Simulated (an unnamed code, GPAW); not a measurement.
**NbPO5: the host for defect calculations**

Aim: the runs on the perfect crystal NbPO5 that a defect calculation needs first.

Main program and level: unnamed code; plane-wave PAW DFT, PBEsol; single point of the defect-free supercell, in the first sound run; inputs show where later runs differ.

### Step 1. Starting point

Symmetry: P4/nmm, No. 129, tetragonal system. The conventional cell has a = 6.448 Å, b = 6.448 Å, c = 4.073 Å, α = 90.00°, β = 90.00°, γ = 90.00°. Nearest to Nb lie 5 O at 1.77 to 1.98 Å. P has 4 O at 1.54 Å nearest. O has 1 P at 1.54 Å and 1 Nb at 1.98 Å nearest. O has 1 Nb at 1.77 Å nearest. Farther neighbours and most contacts between anions are not listed.

### Step 2. Defect free supercell on its symmetric sites

This cell, the one that will hold the defects, is built from the relaxed host. It is run at the k-points of the defect runs; forces that show here come from the change of settings, chiefly the coarser sampling.

Input file pristine.point/input.yaml:

```yaml
crystal:
  lattice:
    - [0.0, 6.448344443, 4.0730391254]
    - [6.448344443, 0.0, 4.0730391254]
    - [6.448344443, 6.448344443, 0.0]
  atoms:
    - { symbol: Nb, position: [0.3607069403, 0.8607069403, 0.6392930597] }
    - { symbol: Nb, position: [0.8607069403, 0.3607069403, 0.1392930597] }
    - { symbol: Nb, position: [0.1392930597, 0.6392930597, 0.3607069403] }
    - { symbol: Nb, position: [0.6392930597, 0.1392930597, 0.8607069403] }
    - { symbol: P, position: [0.25, 0.25, 0.75] }
    - { symbol: P, position: [0.75, 0.75, 0.25] }
    - { symbol: P, position: [0.25, 0.25, 0.25] }
    - { symbol: P, position: [0.75, 0.75, 0.75] }
    - { symbol: O, position: [0.2606104785, 0.4556941638, 0.5443058362] }
    - { symbol: O, position: [0.7606104785, 0.9556941638, 0.0443058362] }
    - { symbol: O, position: [0.4556941638, 0.2606104785, 0.7393895215] }
    - { symbol: O, position: [0.9556941638, 0.7606104785, 0.2393895215] }
    - { symbol: O, position: [0.3564494141, 0.8564494141, 0.1435505859] }
    - { symbol: O, position: [0.8564494141, 0.3564494141, 0.6435505859] }
    - { symbol: O, position: [0.1435505859, 0.6435505859, 0.8564494141] }
    - { symbol: O, position: [0.6435505859, 0.1435505859, 0.3564494141] }
    - { symbol: O, position: [0.2606104785, 0.4556941638, 0.2393895215] }
    - { symbol: O, position: [0.7606104785, 0.9556941638, 0.7393895215] }
    - { symbol: O, position: [0.4556941638, 0.2606104785, 0.0443058362] }
    - { symbol: O, position: [0.9556941638, 0.7606104785, 0.5443058362] }
    - { symbol: O, position: [0.0443058362, 0.2393895215, 0.9556941638] }
    - { symbol: O, position: [0.5443058362, 0.7393895215, 0.4556941638] }
    - { symbol: O, position: [0.0443058362, 0.2393895215, 0.2606104785] }
    - { symbol: O, position: [0.5443058362, 0.7393895215, 0.7606104785] }
    - { symbol: O, position: [0.2393895215, 0.0443058362, 0.4556941638] }
    - { symbol: O, position: [0.7393895215, 0.5443058362, 0.9556941638] }
    - { symbol: O, position: [0.2393895215, 0.0443058362, 0.7606104785] }
    - { symbol: O, position: [0.7393895215, 0.5443058362, 0.2606104785] }
basis:
  ecutwfc: 420
  xc_grid: 2
hamiltonian:
  xc: pbesol
kpoints:
  mp_grid: { grid: [1, 1, 1], shift: [0.25, 0.25, 0.25] }
scf:
  occupations: { method: fermi_dirac, width: 0.01 }
  max_iter: 80
output:
  forces: true
```

The run is started by

```bash
$ dft run input.yaml --threads 8 --pin off --max-ram 14131MiB --backend cpu --events-out ev --progress --plain --runs-dir out
```

Numbers of over 12 decimals in the logs are rounded to 6 here.

The program printed:

```text
Engine: dft, aarch64-unknown-linux-gnu
Pseudopotentials: kind: paw
Pseudopotential: Nb, paw, valence charge 13, recommended cutoff 420 eV (normal), Nb.paw
Pseudopotential: P, paw, valence charge 5, recommended cutoff 420 eV (normal), P.paw
Pseudopotential: O, paw, valence charge 6, recommended cutoff 420 eV (normal), O.paw
Functional definition: PBEsol
  exchange = pbesol_x
  correlation = pbesol_c
Crystal: 28 atoms, lattice volume = 338.723 Å³
Basis set: ecut = 420 eV, 6633 PW (Γ), exchange–correlation on 108×108×128 points (8 copies of the dense FFT grid, shifted against one another)
Bands: 124, of which v1, the nominal top of the filled ones, is band 96 counted from 1 (95 counted from 0)
Symmetry: 8 space group operations
k-points: 1
Non-local potential: Nb, projectors of the file, l = 0: 3, l = 1: 2, l = 2: 2, l = 3: 1
Non-local potential: P, projectors of the file, l = 0: 2, l = 1: 2, l = 2: 2
Non-local potential: O, projectors of the file, l = 0: 2, l = 1: 2, l = 2: 1
PAW form: soft (Blöchl's): semilocal exchange-correlation on the pseudo side does not see the compensation charge
PAW frozen core: Nb, regenerated for the run's functional, and the local potential with it (the file was generated under x = pbe(κ = 0.804, μ = 0.219515), c = pbe(β = 0.066725))
PAW frozen core: P, regenerated for the run's functional, and the local potential with it (the file was generated under x = pbe(κ = 0.804, μ = 0.219515), c = pbe(β = 0.066725))
PAW frozen core: O, regenerated for the run's functional, and the local potential with it (the file was generated under x = pbe(κ = 0.804, μ = 0.219515), c = pbe(β = 0.066725))
PAW one-centre angular grid: Nb, 590 points (default); XC on 64 Gauss nodes
PAW one-centre angular grid: P, 110 points (default); XC on 64 Gauss nodes
PAW one-centre angular grid: O, 110 points (default); XC on 64 Gauss nodes
Initial density: superposition of atomic densities (neutral atoms: chi_scale 0, normalization atom), corrected by the library's trained network
Initial wavefunctions: pseudopotential atomic-orbital guess
Functional: x = pbesol(κ = 0.804, μ = 0.123457), c = pbesol(β = 0.046)
SCF iter   1: F=—  HF=-32179.163370 eV  |F-HF|=—  |Δ(HF+E_count)|=         —  Δρ=1.67e-2  dr2=8.01e-1  ethr=1.77e-3  ⟨swp⟩=6.0  Hψ=573  notcnv=0  defer=13
preconditioner: auto → Resta (q_TF=auto, 2.482 Å⁻¹)  ε∞=4.6  [insulator: Δε(μ)=3.392 eV  Ē_g=13.504 eV  σ=0.010 eV  W_gap=1.00  n_scr=78 (ndim 8)  ℏωp=25.5 eV  f_vac=0.075  D(μ)=0.00/eV (n_scr^D=0)  ε∞_Penn≈4.6]
SCF iter   2: F=—  HF=-32178.999732 eV  |F-HF|=—  |Δ(HF+E_count)|=   1.64e-1  Δρ=5.50e-3  dr2=1.02e-1  ethr=4.17e-4  ⟨swp⟩=3.0  Hψ=214  notcnv=0  defer=20
SCF iter   3: F=—  HF=-32178.982571 eV  |F-HF|=—  |Δ(HF+E_count)|=   1.72e-2  Δρ=1.76e-3  dr2=7.19e-3  ethr=5.30e-5  ⟨swp⟩=3.0  Hψ=184  notcnv=0  defer=7
automatic band count: iteration 3 solves 111 bands in place of 124: the levels show a gap, and the empty bands left out lie too high to hold charge; the band table lists the bands solved (type scf.n_extra_bands for more)
SCF iter   4: F=—  HF=-32178.982382 eV  |F-HF|=—  |Δ(HF+E_count)|=   1.90e-4  Δρ=8.43e-4  dr2=1.98e-3  ethr=3.74e-6  ⟨swp⟩=3.0  Hψ=181  notcnv=0  defer=7
SCF iter   5: F=—  HF=-32178.982455 eV  |F-HF|=—  |Δ(HF+E_count)|=   7.36e-5  Δρ=2.30e-4  dr2=1.57e-4  ethr=1.03e-6  ⟨swp⟩=2.0  Hψ=155  notcnv=0  defer=7
SCF iter   6: F=—  HF=-32178.982246 eV  |F-HF|=—  |Δ(HF+E_count)|=   2.09e-4  Δρ=5.61e-5  dr2=1.21e-5  ethr=8.18e-8  ⟨swp⟩=2.0  Hψ=167  notcnv=0  defer=7
SCF iter   7: F=—  HF=-32178.982252 eV  |F-HF|=—  |Δ(HF+E_count)|=   5.90e-6  Δρ=1.99e-5  dr2=1.17e-6  ethr=6.31e-9  ⟨swp⟩=3.0  Hψ=173  notcnv=0  defer=7
SCF iter   8: F=-32178.982252 eV  HF=-32178.982252 eV  |F-HF|=5.69e-8  |Δ(HF+E_count)|=   3.81e-7  Δρ=6.96e-6  dr2=1.36e-7  ethr=1.76e-10  ⟨swp⟩=5.0  Hψ=410  notcnv=0
SCF 1 converged in 8 iterations: F = -32178.982252 eV  dr2 = 1.36e-7
  greatest PAW one-centre occupation: 0.998 electrons in one spin orbital (limit 2), on the Nb atom at site 3 (counted from 0), in its partial waves of l = 0
SCF converged after 8 iterations
Free energy (F): -32178.982252 eV
Harris-Foulkes:  -32178.982252 eV  (|F-HF|=5.69e-8)
Internal energy: -32178.982252 eV  (E = F + TS)
E sigma→0 (E₀):  -32178.982252 eV
Fermi energy:    7.282767 eV
--- Per-component energies (eV) ---
  E_band       = -1214.337016
  E_kinetic    = 5406.674442
  E_local      = -12890.639244  (includes V_loc(G=0)·N_el)
  E_nonlocal   = 1555.610340
  E_hartree    = 4429.730789
  E_xc         = -2400.591472
  E_vxc        = -2963.710049  (∫ρ·V_xc dr)
  E_paw        = -17336.055733  (= ΣΔE_a)
  E_vpaw       = -1181.791423  (= ΣTr[D̂ρ^β])
  E_aug_tail   = 0.049452  (compensation charges beyond the density's cutoff)
  E_ewald      = -10945.405804
  E_core_change = 1.644978  (= ΣΔE_core)
  E_smearing   = -0.000000  (= −TS)
  E_closure    = 0.000000  (closes the sum)
  Σ components = -32178.982252   (vs F -32178.982252, Δ=0.00e0)
--- Forces (eV/Å), atoms counted from 1 ---
  atom   1  Nb    -0.10268598    -0.10268598    -0.05816078
  atom   2  Nb    -0.10268598    -0.10268598    -0.05816078
  atom   3  Nb     0.10268598     0.10268598     0.05816078
  atom   4  Nb     0.10268598     0.10268598     0.05816078
  atom   5  P      0.00909109    -0.00909109    -0.00000000
  atom   6  P      0.00909109    -0.00909109    -0.00000000
  atom   7  P     -0.00909109     0.00909109    -0.00000000
  atom   8  P     -0.00909109     0.00909109    -0.00000000
  atom   9  O      0.00122754     0.01618383    -0.07962557
  atom  10  O      0.00122754     0.01618383    -0.07962557
  atom  11  O      0.00107392    -0.05869845    -0.08846858
  atom  12  O      0.00107392    -0.05869845    -0.08846858
  atom  13  O     -0.03701643    -0.03701643     0.15759695
  atom  14  O     -0.03701643    -0.03701643     0.15759695
  atom  15  O      0.03701643     0.03701643    -0.15759695
  atom  16  O      0.03701643     0.03701643    -0.15759695
  atom  17  O     -0.05869845     0.00107392    -0.08846858
  atom  18  O     -0.05869845     0.00107392    -0.08846858
  atom  19  O      0.01618383     0.00122754    -0.07962557
  atom  20  O      0.01618383     0.00122754    -0.07962557
  atom  21  O     -0.01618383    -0.00122754     0.07962557
  atom  22  O     -0.01618383    -0.00122754     0.07962557
  atom  23  O     -0.00107392     0.05869845     0.08846858
  atom  24  O     -0.00107392     0.05869845     0.08846858
  atom  25  O     -0.00122754    -0.01618383     0.07962557
  atom  26  O     -0.00122754    -0.01618383     0.07962557
  atom  27  O      0.05869845    -0.00107392     0.08846858
  atom  28  O      0.05869845    -0.00107392     0.08846858
  max |Σ_I F_I| component: 1.39e-17 eV/Å
```

The job ended after 0.88 s (8 threads of Arm Neoverse V2, shared host; peak memory 0.6 GiB; 4.9 s of CPU time).

Reading the cycles: dr2 is the Hartree energy of the density residual (eV), the measure of convergence; HF is the Harris–Foulkes estimate of the energy, which meets the free energy F at convergence.

Force (size) by element, in eV/Å:

| element | atoms | mean | spread (r.m.s.) | least | largest |
| --- | --- | --- | --- | --- | --- |
| Nb | 4 | 0.156 | 0.000 | 0.156 | 0.156 |
| P | 4 | 0.013 | 0.000 | 0.013 | 0.013 |
| O | 20 | 0.108 | 0.031 | 0.081 | 0.166 |

The atoms with the largest values:

| atom | x, y, z (Å) | force (eV/Å) |
| --- | --- | --- |
| O13 | 6.45, 3.22, 4.94 | -0.037, -0.037, 0.158 |
| O16 | 3.22, 6.45, 3.21 | 0.037, 0.037, -0.158 |
| O14 | 6.45, 9.67, 4.94 | -0.037, -0.037, 0.158 |
| O15 | 9.67, 6.45, 3.21 | 0.037, 0.037, -0.158 |
| Nb1 | 9.67, 6.45, 4.97 | -0.103, -0.103, -0.058 |
| Nb2 | 3.22, 6.45, 4.97 | -0.103, -0.103, -0.058 |
| Nb3 | 6.45, 3.22, 3.17 | 0.103, 0.103, 0.058 |
| Nb4 | 6.45, 9.67, 3.17 | 0.103, 0.103, 0.058 |

Forces of up to 0.17 eV/Å remain, so this geometry is not at rest at this level.

### Step 3. Defect free supercell relaxed from displaced atoms

This step: plane-wave PAW DFT, PBEsol; relaxation of the defect-free supercell from random displacements, a test of the host's stability (unnamed code).

pristine.rattled/input.yaml, as its differences from pristine.point/input.yaml of step 2:

```diff
@@ -46 +46,5 @@
   forces: true
+relax:
+  f_tol: 0.01
+  max_steps: 120
+  random_displacement: { amplitude: 0.08, seed: 6568 }
```

The program printed:

```text
[... repeated set-up lines and file paths are left out, and long positions are rounded to six places ...]
[...]
Crystal: 28 atoms, lattice volume = 338.723 Å³
Basis set: ecut = 420 eV, 6633 PW (Γ), exchange–correlation on 108×108×128 points (8 copies of the dense FFT grid, shifted against one another)
Bands: 124, of which v1, the nominal top of the filled ones, is band 96 counted from 1 (95 counted from 0)
Symmetry: 1 space group operations
k-points: 1
[...]
SCF iter   1: F=—  HF=-32176.886716 eV  |F-HF|=—  |Δ(HF+E_count)|=         —  Δρ=1.67e-2  dr2=8.23e-1  ethr=1.77e-3  ⟨swp⟩=6.0  Hψ=551  notcnv=0  defer=16
[...]
SCF iter   9: F=-32176.699185 eV  HF=-32176.699185 eV  |F-HF|=2.50e-7  |Δ(HF+E_count)|=   1.28e-6  Δρ=1.59e-5  dr2=8.81e-7  ethr=1.30e-9  ⟨swp⟩=5.0  Hψ=409  notcnv=0
SCF 1 converged in 9 iterations: F = -32176.699185 eV  dr2 = 8.81e-7
[...]
relax step   1: F+E_penalty+E_count = -32176.69918452 eV  Δ(F+E_penalty+E_count) = +0.000e0 eV  max|allowed force component| = 6.405e0 eV/Å  Δτ_max = 0.0000 Å  (9 SCF iters, dr2 threshold 2.50e-6 eV, accepted)
[... the SCF cycles and remarks between the steps are left out from here to the last step ...]
relax step   2: F+E_penalty+E_count = -32178.24485314 eV  Δ(F+E_penalty+E_count) = -1.546e0 eV  max|allowed force component| = 4.121e0 eV/Å  Δτ_max = 0.1097 Å  (8 SCF iters, dr2 threshold 1.00e-4 eV, accepted)
relax step   3: F+E_penalty+E_count = -32178.98313241 eV  Δ(F+E_penalty+E_count) = -7.383e-1 eV  max|allowed force component| = 2.768e-1 eV/Å  Δτ_max = 0.1022 Å  (8 SCF iters, dr2 threshold 1.00e-4 eV, accepted)
relax step   4: F+E_penalty+E_count = -32178.97847209 eV  Δ(F+E_penalty+E_count) = +4.660e-3 eV  max|allowed force component| = 3.207e-1 eV/Å  Δτ_max = 0.0548 Å  (7 SCF iters, dr2 threshold 4.79e-6 eV, rejected (line search))
relax step   5: F+E_penalty+E_count = -32178.99235254 eV  Δ(F+E_penalty+E_count) = -9.220e-3 eV  max|allowed force component| = 7.879e-2 eV/Å  Δτ_max = 0.0267 Å  (9 SCF iters, accepted)
relax step   6: F+E_penalty+E_count = -32178.98583694 eV  Δ(F+E_penalty+E_count) = +6.516e-3 eV  max|allowed force component| = 2.313e-1 eV/Å  Δτ_max = 0.0198 Å  (8 SCF iters, dr2 threshold 3.88e-7 eV, rejected (line search))
relax step   7: F+E_penalty+E_count = -32178.99312617 eV  Δ(F+E_penalty+E_count) = -7.736e-4 eV  max|allowed force component| = 2.918e-2 eV/Å  Δτ_max = 0.0076 Å  (8 SCF iters, accepted)
relax step   8: F+E_penalty+E_count = -32178.99294334 eV  Δ(F+E_penalty+E_count) = +1.828e-4 eV  max|allowed force component| = 7.966e-2 eV/Å  Δτ_max = 0.0122 Å  (7 SCF iters, rejected (line search))
relax step   9: F+E_penalty+E_count = -32178.99345079 eV  Δ(F+E_penalty+E_count) = -3.246e-4 eV  max|allowed force component| = 1.085e-2 eV/Å  Δτ_max = 0.0060 Å  (6 SCF iters, accepted)
SCF iter   1: F=—  HF=-32178.993748 eV  |F-HF|=—  |Δ(HF+E_count)|=         —  Δρ=1.46e-4  dr2=3.22e-5  ethr=1.92e-7  ⟨swp⟩=3.0  Hψ=247  notcnv=0  defer=20
[...]
SCF iter   5: F=-32178.993474 eV  HF=-32178.993474 eV  |F-HF|=2.84e-8  |Δ(HF+E_count)|=   7.52e-9  Δρ=4.21e-6  dr2=5.33e-8  ethr=5.21e-11  ⟨swp⟩=5.0  Hψ=403  notcnv=0
SCF 10 converged in 5 iterations: F = -32178.993474 eV  dr2 = 5.33e-8
relax step  10: F+E_penalty+E_count = -32178.99347367 eV  Δ(F+E_penalty+E_count) = -2.287e-5 eV  max|allowed force component| = 7.354e-3 eV/Å  Δτ_max = 0.0016 Å  (5 SCF iters, accepted)
SCF converged after 5 iterations
Free energy (F): -32178.993474 eV
[...]
Internal energy: -32178.993474 eV  (E = F + TS)
E sigma→0 (E₀):  -32178.993474 eV
Fermi energy:    7.277257 eV
[...]
--- Forces (eV/Å), atoms counted from 1 ---
  atom   1  Nb    -0.00471286    -0.00116026     0.00072245
  atom   2  Nb    -0.00271218    -0.00447300    -0.00021656
  atom   3  Nb     0.00437643     0.00465103    -0.00004232
  atom   4  Nb     0.00735454     0.00393376    -0.00045735
  atom   5  P     -0.00358972    -0.00041444    -0.00024125
  atom   6  P     -0.00434992    -0.00086814    -0.00201205
  atom   7  P      0.00639541     0.00063323    -0.00303531
  atom   8  P      0.00410701     0.00002586     0.00294964
  atom   9  O      0.00256865    -0.00116238     0.00019854
  atom  10  O      0.00230068     0.00028986     0.00051089
  atom  11  O     -0.00036961    -0.00158790     0.00058398
  atom  12  O      0.00040080    -0.00055591     0.00071266
  atom  13  O     -0.00249322    -0.00034667    -0.00053441
  atom  14  O     -0.00021629    -0.00162509     0.00012317
  atom  15  O      0.00011457     0.00141171    -0.00054121
  atom  16  O      0.00221075    -0.00024054    -0.00005703
  atom  17  O     -0.00333338     0.00035528     0.00209981
  atom  18  O     -0.00204285    -0.00012962    -0.00190171
  atom  19  O     -0.00158025    -0.00245134     0.00225018
  atom  20  O     -0.00293418    -0.00206796    -0.00186982
  atom  21  O      0.00070303     0.00283835     0.00090316
  atom  22  O      0.00119349     0.00115479     0.00020834
  atom  23  O     -0.00207119     0.00217607    -0.00004135
  atom  24  O     -0.00035039     0.00084883    -0.00123856
  atom  25  O     -0.00244214    -0.00081825     0.00109874
  atom  26  O     -0.00294069     0.00088532    -0.00008649
  atom  27  O      0.00210491    -0.00139524     0.00030410
  atom  28  O      0.00233036     0.00012508    -0.00033095
  max |Σ_I F_I| component: 5.93e-5 eV/Å
--- Relaxed structure (10 steps of the walk, 7 accepted, 0 SCFs on fresh bases) ---
  F+E_penalty+E_count = -32178.99347367 eV   max|allowed force component| = 7.354e-3 eV/Å
  atoms:
    - { symbol: Nb, position: [0.358131, 0.859381, 0.640801] }
    - { symbol: Nb, position: [0.858161, 0.359358, 0.140810] }
    - { symbol: Nb, position: [0.140165, 0.641367, 0.360519] }
    - { symbol: Nb, position: [0.640202, 0.141334, 0.860488] }
    - { symbol: P, position: [0.249402, 0.250128, 0.750654] }
    - { symbol: P, position: [0.749394, 0.750124, 0.250662] }
    - { symbol: P, position: [0.248949, 0.250609, 0.250645] }
    - { symbol: P, position: [0.748909, 0.750575, 0.750689] }
    - { symbol: O, position: [0.260254, 0.455423, 0.544596] }
    - { symbol: O, position: [0.760207, 0.955421, 0.044625] }
    - { symbol: O, position: [0.453472, 0.260954, 0.741943] }
    - { symbol: O, position: [0.953484, 0.760950, 0.241919] }
    - { symbol: O, position: [0.357601, 0.858962, 0.141607] }
    - { symbol: O, position: [0.857661, 0.358905, 0.641600] }
    - { symbol: O, position: [0.140659, 0.641826, 0.859718] }
    - { symbol: O, position: [0.640740, 0.141749, 0.359720] }
    - { symbol: O, position: [0.258384, 0.456091, 0.240535] }
    - { symbol: O, position: [0.758446, 0.956110, 0.740474] }
    - { symbol: O, position: [0.455660, 0.259889, 0.046134] }
    - { symbol: O, position: [0.955677, 0.759944, 0.546127] }
    - { symbol: O, position: [0.042640, 0.240810, 0.955190] }
    - { symbol: O, position: [0.542666, 0.740772, 0.455229] }
    - { symbol: O, position: [0.044834, 0.239818, 0.259399] }
    - { symbol: O, position: [0.544834, 0.739783, 0.759402] }
    - { symbol: O, position: [0.238089, 0.045296, 0.456717] }
    - { symbol: O, position: [0.738049, 0.545286, 0.956749] }
    - { symbol: O, position: [0.239933, 0.044599, 0.760846] }
    - { symbol: O, position: [0.739913, 0.544623, 0.260817] }
```

It took 10 s on 8 threads; peak memory 0.61 GiB; 64 s of CPU time.

Relaxation path:

| step | energy less that of the first step (eV) | largest force component (eV/Å) |
| --- | --- | --- |
| 1 | 0.0000 | 6.4054 |
| 2 | -1.5457 | 4.1205 |
| 3 | -2.2839 | 0.2768 |
| 4 | -2.2793 | 0.3207 |
| 5 | -2.2932 | 0.0788 |
| 6 | -2.2867 | 0.2313 |
| 7 | -2.2939 | 0.0292 |
| 8 | -2.2938 | 0.0797 |
| 9 | -2.2943 | 0.0109 |
| 10 | -2.2943 | 0.0074 |

Relaxation steps 4, 6, 8 were tried and not accepted.

The atoms that moved most (Å, from the sites as typed, ahead of the random displacement, the mean shift of all atoms taken out):

| atom | dx | dy | dz | length |
| --- | --- | --- | --- | --- |
| O14 | -0.003 | -0.004 | 0.017 | 0.018 |
| O13 | -0.003 | -0.004 | 0.017 | 0.018 |
| O16 | 0.003 | 0.004 | -0.017 | 0.018 |
| O15 | 0.003 | 0.004 | -0.017 | 0.018 |
| Nb1 | -0.005 | -0.006 | -0.014 | 0.016 |
| Nb3 | 0.006 | 0.006 | 0.014 | 0.016 |
| Nb2 | -0.006 | -0.006 | -0.014 | 0.016 |
| Nb4 | 0.005 | 0.006 | 0.014 | 0.016 |

Final coordinates:

```xyz
28
Lattice="0.0000 6.4483 4.0730 6.4483 0.0000 4.0730 6.4483 6.4483 0.0000" Properties=species:S:1:pos:R:3 pbc="T T T"
Nb    9.6737    6.4415    4.9590
Nb    3.2253    6.4417    4.9590
Nb    6.4605    3.2286    3.1832
Nb    6.4601    9.6770    3.1832
P     6.4534    6.4487    2.0346
P     6.4534    6.4487    6.1076
P     3.2323    3.2216    2.0347
P     9.6807    9.6699    6.1075
O     6.4485    5.1899    2.9150
O     6.4486    5.1898    6.9878
O     6.4670    7.7084    2.9099
O     6.4668    7.7084    6.9830
O     6.4520    3.2191    4.9551
O     6.4516    9.6678    4.9551
O     9.6825    6.4508    3.1871
O     3.2336    6.4513    3.1871
O     4.4921    3.2172    2.9101
O    10.9402    9.6656    6.9835
O     1.9733    3.2357    2.9145
O     8.4220    9.6841    6.9878
O     7.7122    6.4343    1.1545
O     7.7122    6.4348    5.2275
O     3.2191    1.9618    1.1594
O     9.6673    8.4102    5.2323
O     3.2372    4.4804    1.1542
O     9.6856   10.9286    5.2271
O     5.1938    6.4534    1.1589
O     5.1938    6.4531    5.2320
```

The relaxation ends 82 meV an atom lower than the displaced start, with a largest force component of 0.0074 eV/Å.

### Step 4. What came out

- symmetric supercell less the displaced and relaxed one: 0.011 eV

In words: The energy fell by 2.294 eV from the randomly displaced start; against the sites as typed, O14 ends farthest off, by 0.02 Å, once the mean shift is taken out. The displaced cell ends a little lower than the symmetric single point, which was not relaxed at these k-points, and keeps its space group, so no other structure shows. All at zero temperature.

[Logs are printed without paths, hosts, clocks, repeated set-up lines and the standing remarks that a program may print on its own settings, such as how far it seeks lower states.]

[Hosts, paths, dates, database ids (printed as entryN), source tags and the programs' standing remarks are cut or masked in the printed files.]

[Runs of the host that timed out are not shown.]

[For some hosts the program warned that the k-mesh of the response run may be too coarse for force constants and the static dielectric constant; such warnings are not always shown.]
